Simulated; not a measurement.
**CaSi2 with P on a Si site: unfolded bands**

Aim: the bands of CaSi2 with P on a Si site unfolded onto the small cell's zone, to see what the defect does to them.

Method: DFT, PBEsol, plane-wave PAW, default files, scalar-relativistic.

Most raw output is cut from this account.

### 1. The host crystal

The structure is trigonal, space group R-3m (No. 166). Conventional cell: a = 3.838 Å, b = 3.838 Å, c = 15.836 Å, α = 90.00°, β = 90.00°, γ = 120.00°. Ca has 8 Si at 3.10 to 3.12 Å nearest. Nearest to Si lie 3 Si at 2.41 Å and 4 Ca at 3.10 to 3.12 Å. Farther neighbours are not listed.

### 2. The host crystal

The perfect host is the reference for the supercell.

input.yaml reads:

```yaml
crystal:
  lattice:
    - [1.9191307342, 1.108010646, 5.2785132902]
    - [-1.9191307342, 1.108010646, 5.2785132902]
    - [0.0, -2.216021292, 5.2785132902]
  atoms:
    - { symbol: Ca, position: [0.0, 0.0, 0.0] }
    - { symbol: Si, position: [0.19683955, 0.19683955, 0.19683955] }
    - { symbol: Si, position: [0.80316045, 0.80316045, 0.80316045] }
kpoints:
  mp_grid: { grid: [8, 8, 8] }
scf:
  occupations: { method: fermi_dirac, width: 0.05 }
  n_extra_bands: 4
hamiltonian:
  xc: pbesol
  pseudopotentials: { kind: paw }
output:
  forces: true
  stress: true
```

Command:

```sh
$ dft run input.yaml --threads 4 --pin off --max-ram 12288MiB --backend cpu --events-out ev --progress --plain --runs-dir out
```

Wall time 0.69 s (4 threads of Intel Xeon Platinum 8488C (Sapphire Rapids), shared host); peak memory 0.42 GiB; 2.1 s of CPU time.

This step gave:

```yaml
free_energy: -3037.9597 eV
energy_at_zero_smearing: -3037.9561 eV
smearing_term_ts: 0.007283 eV
fermi_energy: 7.235 eV
symmetry_operations: 12
pressure: -1.492 GPa
```

The run ends at a pressure of -1.49 GPa, with forces up to 0.073 eV/Å.

### 3. Relaxing the atoms

System of this step: Ca8Si15P. The cell holds 24 atoms: 8 Ca, 15 Si and 1 P. Its edges and angles: a = 6.648 Å, b = 9.576 Å, c = 9.576 Å, α = 73.4°, β = 103.4°, γ = 76.6°. It derives from CaSi2. How the cell was made: dopant; site: Si; dopant: P. Nearest the centre at fractional (0.197, 0.205, 0.795): P11 at 0.00 Å, Si19 at 2.41 Å, Si22 at 2.41 Å, Si20 at 2.41 Å, Ca7 at 3.10 Å, Ca8 at 3.10 Å, Ca2 at 3.10 Å, Ca3 at 3.12 Å.

Atoms near a foreign or missing neighbour move off the ideal sites, so they are relaxed first.

input.yaml reads:

```yaml
crystal:
  lattice:
    - [0.0, 6.648063876, 0.0]
    - [-7.6765229368, 2.216021292, -5.2785132902]
    - [-7.6765229368, -2.216021292, 5.2785132902]
  atoms:
    - { symbol: Ca, position: [0.0, 0.75, 0.75] }
    - { symbol: Ca, position: [0.5, 0.875, 0.875] }
    - { symbol: Ca, position: [0.0, 0.5, 0.5] }
    - { symbol: Ca, position: [0.5, 0.625, 0.625] }
    - { symbol: Ca, position: [0.0, 0.25, 0.25] }
    - { symbol: Ca, position: [0.5, 0.375, 0.375] }
    - { symbol: Ca, position: [0.0, 0.0, 0.0] }
    - { symbol: Ca, position: [0.5, 0.125, 0.125] }
    - { symbol: Si, position: [0.19683955, 0.454740675, 0.045259325] }
    - { symbol: Si, position: [0.69683955, 0.579740675, 0.170259325] }
    - { symbol: P, position: [0.19683955, 0.204740675, 0.795259325] }
    - { symbol: Si, position: [0.69683955, 0.329740675, 0.920259325] }
    - { symbol: Si, position: [0.19683955, 0.954740675, 0.545259325] }
    - { symbol: Si, position: [0.69683955, 0.079740675, 0.670259325] }
    - { symbol: Si, position: [0.19683955, 0.704740675, 0.295259325] }
    - { symbol: Si, position: [0.69683955, 0.829740675, 0.420259325] }
    - { symbol: Si, position: [0.80316045, 0.545259325, 0.954740675] }
    - { symbol: Si, position: [0.30316045, 0.670259325, 0.079740675] }
    - { symbol: Si, position: [0.80316045, 0.295259325, 0.704740675] }
    - { symbol: Si, position: [0.30316045, 0.420259325, 0.829740675] }
    - { symbol: Si, position: [0.80316045, 0.045259325, 0.454740675] }
    - { symbol: Si, position: [0.30316045, 0.170259325, 0.579740675] }
    - { symbol: Si, position: [0.80316045, 0.795259325, 0.204740675] }
    - { symbol: Si, position: [0.30316045, 0.920259325, 0.329740675] }
kpoints:
  mp_grid: { grid: [6, 4, 4] }
scf:
  occupations: { method: fermi_dirac, width: 0.05 }
  n_extra_bands: 25
hamiltonian:
  xc: pbesol
  pseudopotentials: { kind: paw }
output:
  forces: true
relax:
  f_tol: 0.04
  max_steps: 40
```

Wall time 77 s (4 threads); peak memory 2.2 GiB; 5.1 min of CPU time.

This run has no spin polarisation although its electron count is odd.

Step by step:

```tsv
step	energy less that of the first step (eV)	largest force component (eV/Å)
1	0.0000	0.2713
2	-0.0356	0.1091
3	-0.0393	0.0257
```

Forces are held to the 2 operations that the run works with; a distortion that breaks them can't arise in this run.

The atoms that moved most (Å):

```tsv
atom	dx	dy	dz	length
Si12	0.014	0.012	0.040	0.044
Si14	-0.014	0.012	0.040	0.044
Si22	-0.026	0.011	-0.006	0.029
Si20	0.026	0.011	-0.006	0.029
Si13	-0.018	-0.011	0.019	0.028
Si9	0.018	-0.011	0.019	0.028
Si24	-0.014	0.002	-0.020	0.025
Si18	0.014	0.002	-0.020	0.025
```

This step gave:

```
free energy             : -24422.5719 eV
energy at zero smearing : -24422.5349 eV
smearing term TS        : 0.07402 eV
Fermi energy            : 7.361 eV
symmetry operations     : 2
```

The relaxation ends 1.6 meV an atom lower, with a largest force component of 0.026 eV/Å.

### 4. Effective bands

The supercell folds the bands of 8 small cells together. Projecting each state on the small cell's wave vectors undoes that and gives the initial-state part of what angle-resolved photoemission maps, without matrix elements.

input.yaml reads:

```yaml
crystal:
  lattice:
    - [0.0, 6.648063876, 0.0]
    - [-7.6765229368, 2.216021292, -5.2785132902]
    - [-7.6765229368, -2.216021292, 5.2785132902]
  atoms:
    - { symbol: Ca, position: [-0.0008797701, 0.7488787128, 0.7494474033] }
    - { symbol: Ca, position: [0.4992499143, 0.8744907669, 0.8752848027] }
    - { symbol: Ca, position: [0.0009804609, 0.5011481562, 0.4988518438] }
    - { symbol: Ca, position: [0.5000267536, 0.6254699206, 0.6236972276] }
    - { symbol: Ca, position: [-0.0008797701, 0.2505525967, 0.2511212872] }
    - { symbol: Ca, position: [0.5000267536, 0.3763027724, 0.3745300794] }
    - { symbol: Ca, position: [0.0017563748, -0.0007849498, 0.0007849498] }
    - { symbol: Ca, position: [0.4992499143, 0.1247151973, 0.1255092331] }
    - { symbol: Si, position: [0.1964052426, 0.4518313087, 0.0458871073] }
    - { symbol: Si, position: [0.6969807021, 0.5787898065, 0.1710363529] }
    - { symbol: P, position: [0.19622404, 0.2068780439, 0.7931219561] }
    - { symbol: Si, position: [0.701245037, 0.3250188267, 0.9232047741] }
    - { symbol: Si, position: [0.1964052426, 0.9541128927, 0.5481686913] }
    - { symbol: Si, position: [0.701245037, 0.0767952259, 0.6749811733] }
    - { symbol: Si, position: [0.1961112809, 0.704854688, 0.295145312] }
    - { symbol: Si, position: [0.6969807021, 0.8289636471, 0.4212101935] }
    - { symbol: Si, position: [0.7996039305, 0.5459842658, 0.9528853202] }
    - { symbol: Si, position: [0.3021957205, 0.6712467256, 0.0768968074] }
    - { symbol: Si, position: [0.8059963547, 0.295755261, 0.704244739] }
    - { symbol: Si, position: [0.3043807766, 0.419092256, 0.8274767906] }
    - { symbol: Si, position: [0.7996039305, 0.0471146798, 0.4540157342] }
    - { symbol: Si, position: [0.3043807766, 0.1725232094, 0.580907744] }
    - { symbol: Si, position: [0.8005148747, 0.7971627973, 0.2028372027] }
    - { symbol: Si, position: [0.3021957205, 0.9231031926, 0.3287532744] }
kpoints:
  mp_grid: { grid: [6, 4, 4] }
scf:
  occupations: { method: fermi_dirac, width: 0.05 }
  n_extra_bands: 27
hamiltonian:
  xc: pbesol
  pseudopotentials: { kind: paw }
output:
  forces: true
  stress: true
  dos:
    projected:
      site_lists:
        Ca: [0, 1, 2, 3, 4, 5, 6, 7]
        Si: [8, 9, 11, 12, 13, 14, 15, 16, 17, 18, 19, 20, 21, 22, 23]
        P: [10]
    de: 0.05
    e_range: [-30, 12]
    method: { smearing: { sigma: 0.1, scheme: gaussian } }
  eigenstates:
    kpoints:
      - [0.0, 0.0, 0.0]
      - [0.0, -0.08333333, 0.08333333]
      - [0.0, -0.16666667, 0.16666667]
      - [0.0, -0.25, 0.25]
      - [0.0, -0.33333333, 0.33333333]
      - [0.0, -0.41666667, 0.41666667]
      # [... 38 more points ...]
      - [-0.38601575, 0.46200525, 0.38601575]
      - [-0.5, 0.5, -0.5]
    e_range: [-9.0, 4.0]
    unfold: { supercell_matrix: [[1, 1, -2], [-2, 2, -1], [-2, 2, 1]] }
```

The job ended after 99 s (4 threads; peak memory 3 GiB).

This step gave:

```
pressure                                       : -2.356 GPa
zero of energy                                 : Fermi level
share of occupied states in no projected shell : 0.0252 of the occupied states in the window
DOS at the Fermi level                         : 9.046 states/eV/cell
```

A(k,E), total over k along the path and E. Zero: Fermi level.

Values in eV⁻¹, 12 rows by 16 columns, each cell a mean:
```
2.13 0.91 1.43 1.08 1.21 1.24 1.40 0.60 0.50 1.31 2.63 1.96 0.60 0.31 0.51 0.61
1.08 1.80 2.12 1.77 1.26 0.31 0.23 0.43 0.28 1.04 0.90 1.01 1.12 0.68 0.51 0.81
0.29 0.88 1.47 0.82 0.38 0.77 0.47 0.61 0.97 0.58 0.19 0.16 0.68 0.66 0.74 0.56
0.39 1.16 0.78 0.64 0.35 0.20 0.54 0.80 0.76 0.17 0.26 0.16 0.16 0.42 0.24 0.39
1.61 1.38 1.05 0.49 0.62 0.59 0.43 0.52 0.77 0.91 1.37 0.93 0.75 0.58 0.40 0.41
0.76 0.17 0.30 0.72 0.27 0.72 1.29 1.46 1.27 1.13 1.08 1.46 0.80 1.10 1.15 1.12
0.21 0.08 0.09 0.51 0.80 0.63 0.31 0.64 0.71 0.71 0.29 0.42 1.09 0.36 0.45 0.97
0.53 0.09 0.08 0.35 0.88 0.73 0.62 0.29 0.16 0.48 0.72 0.68 0.33 0.66 0.63 0.40
0.37 0.45 0.21 0.58 0.41 0.27 0.30 0.08 0.15 0.47 0.18 0.24 0.48 0.25 0.31 0.08
0.06 0.42 0.67 0.33 0.50 0.18 0.12 0.13 0.38 0.13 0.05 0.06 0.35 0.25 0.11 0.13
0.03 0.05 0.06 0.05 0.12 0.66 0.61 0.70 0.42 0.04 0.02 0.02 0.07 0.59 0.57 0.68
0.02 0.02 0.03 0.03 0.06 0.69 0.94 0.29 0.07 0.02 0.02 0.02 0.04 0.54 1.04 0.55
```
Columns: k along the path (Å⁻¹) from 0 to 4.83 (not evenly spaced); rows upwards: E (eV) from -8.7 to 3.02.

Peaks of A(k,E) at the labelled points: for each region the eleven nearest the zero at most, each over 6 % of that point's highest, less those above the energy where the solved bands run out; weight and spread sum the levels within three half widths or 0.3 eV, so near peaks share levels. Peaks of the spectral function, the first 40 of 54 rows:

```tsv
point	weight on	E (eV)	A (1/eV)	weight near the peak	rms spread of levels (eV)
Γ	total	-4.52	1.477	0.914	0.04
Γ	total	-2.52	1.582	1.071	0.138
Γ	total	-1.16	3.041	1.88	0.035
Γ	total	1.56	1.277	0.993	0.23
Γ	total	2.82	5.132	3.93	0.12
T	total	-6.1	1.502	0.934	0
T	total	-0.86	3.111	1.894	0.024
T	total	0.26	1.685	1.02	0.132
T	total	1.52	3.53	3.136	0.222
H_2	total	-8.42	0.987	0.824	0.163
H_2	total	-8.18	1.027	1.669	0.372
H_2	total	-7.62	1.597	1.395	0.249
H_2	total	-4.72	1.459	0.936	0.116
H_2	total	-2.76	1.282	0.948	0.188
H_2	total	-1.88	1.502	0.989	0.134
H_2	total	0.34	1.613	0.99	0.034
H_2	total	2.42	1.671	1.019	0.081
H_0	total	-8.26	1.5	1.411	0.231
H_0	total	-7.86	1.267	1.76	0.347
H_0	total	-7.4	0.879	1.009	0.246
H_0	total	-4.7	1.441	0.91	0.094
H_0	total	-3.72	0.332	0.196	0.271
H_0	total	-2.74	1.277	0.958	0.176
H_0	total	-1.8	1.268	0.994	0.179
H_0	total	0.34	1.611	0.998	0.062
H_0	total	2.42	1.642	1.099	0.172
L	total	-7.44	1.232	0.93	0.093
L	total	-6.3	0.164	0.08	0.181
L	total	-2.54	2.539	2.231	0.249
L	total	-2	1.685	2.317	0.319
L	total	-0.16	1.758	1.168	0.161
L	total	0.52	1.36	0.992	0.159
S_0	total	-8.02	2.262	1.768	0.19
S_0	total	-4.76	1.404	0.927	0.105
S_0	total	-3.78	0.265	0.138	0.233
S_0	total	-2.38	1.409	1.845	0.3
S_0	total	-1.94	1.349	1.388	0.222
S_0	total	0.28	1.599	0.997	0.049
S_0	total	2.24	1.55	1.013	0.079
S_2	total	-7.94	1.936	1.791	0.205
```

The DOS has structure finer than the step of the table below, so its rows give means over 1 eV, whole bins alone (the curve runs from -23.9 to 2.77 eV). Peaks (eV: height): total -22.0: 199; Si 3p -2.5: 13.3, -1.5: 14.9, 0.6: 5.20, 1.9: 7.20; Si 3s -10.3: 4.62, -9.8: 4.81, -9.0: 5.64, -7.5: 3.89; Ca 3d* -1.5: 1.70, 0.5: 5.50, 1.1: 5.70, 2.3: 10.5; Ca 4s -1.4: 1.36, 0.1: 1.15, 1.8: 1.70, 2.6: 1.54.

* holds the states left over by the projection beside any projected weight of its own. DOS against E, zero at the Fermi level; means over each step; 7 of 9 lines; values in states/eV/cell:

```tsv
E (eV)	total	Si 3p	Si 3s	Ca 3d*	Ca 4s	P 3p	P 3s
-23	0	0	0	0	0	0	0
-22	48.0	0.419	0.0675	0	0.0505	0.0180	0.00302
-21	0	0	0	0	0	0	0
-20	0	0	0	0	0	0	0
-19	0	0	0	0	0	0	0
-18	0	0	0	0	0	0	0
-17	0	0	0	0	0	0	0
-16	0	0	0	0	0	0	0
-15	0	0	0	0	0	0	0
-14	0	0	0	0	0	0	0
-13	0.00143	2.1e-4	4.0e-4	0	1.3e-4	1.1e-5	6.6e-4
-12	2.00	0.337	0.492	1.7e-4	0.144	0.0148	0.992
-11	1.91	0.270	1.36	0.00468	0.220	0.0129	0.0297
-10	5.60	1.19	3.80	0.0195	0.329	0.103	0.115
-9	5.76	1.42	3.95	0.0310	0.161	0.116	0.0526
-8	2.57	0.835	1.49	0.0207	0.0210	0.116	0.0751
-7	5.40	2.12	2.86	0.0555	0.0174	0.244	0.0750
-6	5.10	1.88	2.36	0.0611	0.348	0.348	0.0719
-5	4.91	2.50	1.55	0.0648	0.321	0.415	0.0239
-4	9.54	6.81	0.739	0.157	0.576	1.18	0.0236
-3	13.2	10.8	0.821	0.337	0.417	0.629	0.0333
-2	14.8	11.8	0.811	0.933	0.615	0.489	0.0274
-1	8.12	6.03	0.390	0.901	0.635	0.126	0.00695
0	7.86	3.25	0.559	3.07	0.724	0.186	0.0635
1	11.2	4.28	1.08	4.73	0.658	0.285	0.120
2	17.8	5.93	1.52	8.65	1.27	0.381	0.0822
```

Simulated valence spectra by photon energy, shown to 13 eV, since a deeper line would dwarf them at some energies; the 100 % can be that line's tail at the edge; this run's widths, added to any smearing of the DOS itself: Gaussian 0.2 eV, Lorentzian 0.2 eV plus 0.05 an eV of depth. Table of intensity by binding energy, zero at the Fermi level; values in % of the maximum within 13 eV:

```tsv
binding energy (eV)	21.2 eV	60 eV	400 eV	1486.7 eV	5950 eV
-1.0	2.51	2.37	3.22	2.82	1.83
-0.5	5.80	4.73	4.91	4.16	2.85
0.0	54.5	35.7	22.5	18.6	15.0
0.5	37.0	29.1	24.0	18.5	13.1
1.0	59.6	54.0	49.8	35.4	22.5
1.5	98.6	97.3	95.5	67.0	41.3
2.0	80.0	86.8	93.4	65.8	39.1
2.5	57.1	72.2	84.6	58.1	32.4
3.0	53.4	70.3	86.7	63.3	38.3
3.5	44.9	59.1	76.5	59.4	38.7
4.0	39.1	49.7	67.4	54.4	36.7
4.5	28.9	37.0	53.2	47.6	35.0
5.0	20.5	28.9	46.6	55.6	49.9
5.5	21.0	30.5	52.3	69.2	65.7
6.0	20.0	30.0	52.6	71.8	68.7
6.5	17.9	28.2	50.3	70.0	67.1
7.0	19.4	31.2	56.2	79.0	75.9
7.5	17.8	29.4	53.9	76.8	74.2
8.0	11.5	19.4	37.2	54.2	52.5
8.5	13.4	23.4	45.9	69.5	68.6
9.0	18.2	32.3	63.4	98.1	98.0
9.5	17.5	31.3	62.4	97.0	97.2
10.0	15.8	28.7	58.3	91.3	91.7
10.5	12.8	23.8	49.6	78.2	78.7
11.0	6.97	13.9	30.8	47.7	47.3
11.5	-	8.47	20.8	31.2	30.1
12.0	-	11.9	29.0	45.3	45.5
12.5	-	8.40	22.1	33.2	32.2
```

Maxima picked by a test of local sharpness, so broad peaks and shoulders can be missing; peaks within 0.45 eV of a curve's cut are left out. Valence peaks, by row:

```tsv
photon energy (eV)	binding energy (eV)	height (% of the maximum within 13 eV)	main shell	its share (%)
21.2	9.1	18.43	Si 3s	64.91
21.2	7.15	19.5	Si 3s	46.9
21.2	5.75	21.83	Si 3s	36.34
21.2	1.55	100	Ca 3d*	61.79
21.2	0.1	66.63	Ca 3d*	87.58
60	22	74.88	Ca 3p	98.05
60	12.1	12.49	P 3s	47.24
60	9.1	32.75	Si 3s	72.2
60	7.2	31.64	Si 3s	57.19
60	5.8	32.08	Si 3s	49.32
60	2.55	72.43	Si 3p	72.63
60	1.6	100	Si 3p	59.03
60	0.1	43.75	Ca 3d*	68.56
400	22	1127	Ca 3p	99.81
400	12.15	30.41	P 3s	45.74
400	9.15	64.54	Si 3s	77.59
400	7.2	57.19	Si 3s	67
400	5.8	55.68	Si 3s	60.17
400	3.05	86.9	Si 3p	70.99
400	1.65	100	Si 3p	72.52
400	0.15	28.03	Si 3p	43.51
1487	22	992.3	Ca 3p	99.79
1487	12.15	47.79	P 3s	54.13
1487	9.15	100	Si 3s	88.55
1487	7.25	80.77	Si 3s	83.81
1487	5.8	75.3	Si 3s	78.68
1487	3.1	64.04	Si 3p	47.4
1487	1.65	70.61	Si 3p	51.17
1487	0.15	23.21	Si 3s	39.73
5950	22	344.6	Ca 3p	99.51
5950	12.15	48.12	P 3s	59.88
5950	9.15	100	Si 3s	92.97
5950	7.25	77.72	Si 3s	91.46
5950	5.8	71.98	Si 3s	86.43
5950	3.15	39.55	Si 3s	61.74
5950	1.65	43.29	Si 3s	55.69
5950	0.15	18.77	Si 3s	51.59
```

Shapes are the site's partial DOS without matrix elements, which overweights lines from ligand s bands. Table of intensity by emission energy less the core level's binding energy, zero at the Fermi level; read off at these points; 7 of 10 lines; values in % of the unpolarised maximum:

```tsv
emission energy less the core level's binding energy (eV)	Si K-beta	Si K-beta, E along x	Si K-beta, E along y	Si K-beta, E along z	Si L2,3	P K-beta	P K-beta, E along x
-23.0	0.871	0.625	0.626	1.36	0.512	0.555	0.405
-22.0	1.62	1.14	1.14	2.57	1.08	0.906	0.635
-21.0	0.883	0.660	0.661	1.33	0.553	0.551	0.427
-20.0	0.455	0.379	0.379	0.606	0.386	0.369	0.325
-19.0	0.362	0.329	0.329	0.427	0.406	0.347	0.328
-18.0	0.360	0.346	0.346	0.387	0.483	0.376	0.368
-17.0	0.398	0.397	0.398	0.399	0.611	0.434	0.434
-16.0	0.474	0.486	0.486	0.447	0.819	0.524	0.531
-15.0	0.604	0.637	0.637	0.537	1.18	0.664	0.676
-14.0	0.864	0.939	0.938	0.713	1.98	0.908	0.909
-13.0	1.67	1.89	1.88	1.24	5.34	1.51	1.34
-12.0	3.22	3.68	3.73	2.26	15.3	2.65	2.38
-11.0	5.09	5.78	5.71	3.79	42.8	4.85	6.22
-10.0	10.0	12.3	12.4	5.34	90.9	10.3	14.2
-9.0	12.2	16.1	16.1	4.48	95.7	13.2	19.0
-8.0	12.7	17.2	17.2	3.67	56.0	17.8	21.7
-7.0	18.8	25.0	25.3	5.96	74.7	27.6	34.6
-6.0	21.2	22.2	22.1	19.2	65.5	37.5	31.0
-5.0	31.2	28.1	28.2	37.3	44.8	59.4	52.6
-4.0	61.8	57.5	57.1	70.8	24.3	99.9	86.3
-3.0	91.8	81.4	81.7	112	24.2	72.7	63.2
-2.6	96.8	85.7	85.7	119	21.5	62.7	51.9
-2.0	99.9	75.8	76.0	148	23.5	51.8	36.1
-1.6	94.5	61.5	60.9	161	23.3	39.7	27.7
-1.0	60.1	33.8	33.4	113	12.8	21.8	16.4
0.0	17.1	9.56	9.56	30.3	6.35	8.87	6.05
1.0	4.48	3.04	3.03	7.07	0.624	2.99	2.32
```

Sums over each group's atoms; left-over states aren't shared out by site. Site centres, by row:

```tsv
group	element	shell	occupied states	centre of occupied part (eV)	centre up to the window's top (eV)
Ca	Ca	4s	4.128	-4.712	-2.139
Ca	Ca	3p	47.43	-22.01	-22.01
Ca	Ca	4p	0.4762	-4.951	-4.483
Si	Si	3s	20.88	-7.525	-6.251
Si	Si	3p	47.41	-3.699	-2.519
P	P	3s	1.549	-10.32	-8.601
P	P	3p	3.851	-4.495	-3.39
```

Window up to 2.8 eV. Shell moments, by row:

```tsv
element	shell	occupied states an atom	centre of occupied part (eV)	rms width of occupied part (eV)	centre up to the window's top (eV)	rms width up to the window's top (eV)
Ca	4s	0.516	-4.712	3.959	-2.139	4.378
Ca	3p	5.928	-22.01	0.08949	-22.01	0.08949
Ca	4p	0.05953	-4.951	3.173	-4.483	3.474
P	3s	1.549	-10.32	3.051	-8.601	5.009
P	3p	3.851	-4.495	2.444	-3.39	3.21
Si	3s	1.392	-7.525	2.811	-6.251	4.103
Si	3p	3.161	-3.699	2.944	-2.519	3.397
Ca	3d*	0.4066	-1.911	1.826	1.133	1.627
```

Table of broadened DOS, unweighted empty DOS by E, zero at the Fermi level; read off at these points:

E (eV), broadened DOS, unweighted empty DOS (states/eV/cell) and a bar:
```
    -0.93        0.0 
    -0.82        0.0 
    -0.72        0.0 
    -0.62        0.0 
    -0.53        0.1 
    -0.42        0.3 
    -0.33        0.7 #
    -0.23        1.7 ###
    -0.12        3.2 #####
    -0.03        5.2 ########
     0.07        7.3 ############
     0.17        9.1 ###############
     0.28       10.3 #################
     0.38       10.9 ##################
     0.47       11.1 ##################
     0.57       11.0 ##################
     0.68       10.8 ##################
     0.78       10.7 #################
     0.88       10.8 ##################
     0.97       11.1 ##################
     1.07       11.4 ###################
     1.18       11.7 ###################
     1.27       12.1 ####################
     1.38       12.7 #####################
     1.48       13.7 ######################
     1.57       14.9 ########################
     1.68       16.2 ##########################
     1.77       17.2 ############################
     1.88       18.0 #############################
     1.98       18.3 ##############################
     2.08       18.4 ##############################
     2.17       18.4 ##############################
```

The spectra weight each projected shell by its atomic cross section (Dirac–Hartree–Slater) and angular factor, for linear light with the analyser at 30° from the polarisation. Broadening, on top of any smearing of the DOS itself: a Gaussian of 0.2 eV and a Lorentzian of 0.2 eV plus 0.05 times the binding energy (full widths), Fermi edge at 300 K. Curves are cut 10 eV under the photon energy, above any shell that the free atom's threshold puts out of reach, or at the lower edge of the window: 11.2 eV at 21.2 eV, 23.9 eV at 60 eV, 23.9 eV at 400 eV, 23.9 eV at 1486.7 eV and 23.9 eV at 5950 eV. A star in tables and legends marks shells that hold the states left over by the projection (2.5 % of the filled ones), a stand-in for orbitals that the files don't project on. Dipole terms alone, which is rough above 3 keV; no background, satellites or final-state effects.

How the area divides among the shells (%):

```tsv
shell	21.2 eV	60 eV	400 eV	1486.7 eV	5950 eV
Ca 4s	2.2	1.1	0.5	1.2	3.3
Ca 3p	0.0	23.1	77.0	72.1	50.1
P 3s	0.3	1.9	1.0	1.9	4.3
P 3p	9.1	3.5	1.3	0.8	0.4
Si 3s	17.6	21.7	10.0	18.8	39.5
Si 3p	30.3	36.1	9.6	5.1	2.3
Ca 3d*	40.4	12.6	0.6	0.1	0.0
```

Cross sections used, in Mb an electron:

```tsv
shell	21.2 eV	60 eV	400 eV	1486.7 eV	5950 eV
Ca 4s	0.084	0.036	0.0021	1.7e-4	6.9e-6
Ca 3p	-	0.17	0.030	0.0011	1.5e-5
P 3s	0.075	0.18	0.010	7.5e-4	2.4e-5
P 3p	0.40	0.17	0.0063	1.6e-4	1.5e-6
Si 3s	0.13	0.15	0.0078	5.3e-4	1.6e-5
Si 3p	0.15	0.13	0.0038	8.8e-5	7.5e-7
Ca 3d*	3.3	0.77	0.0036	3.2e-5	9.2e-8
```

(Part 1 of 2 ends here.)

[Logs are printed without paths, hosts, clocks, repeated set-up lines and the standing remarks that a program may print on its own settings, such as how far it seeks lower states.]

[Hosts, paths, dates, database ids (printed as entryN), source tags and the programs' standing remarks are cut or masked in the printed files.]

[Maps of the electrostatic potential energy from the program leave out the sawtooth potential of an applied field or a dipole correction, so their vacuum need not be flat; work functions include it.]
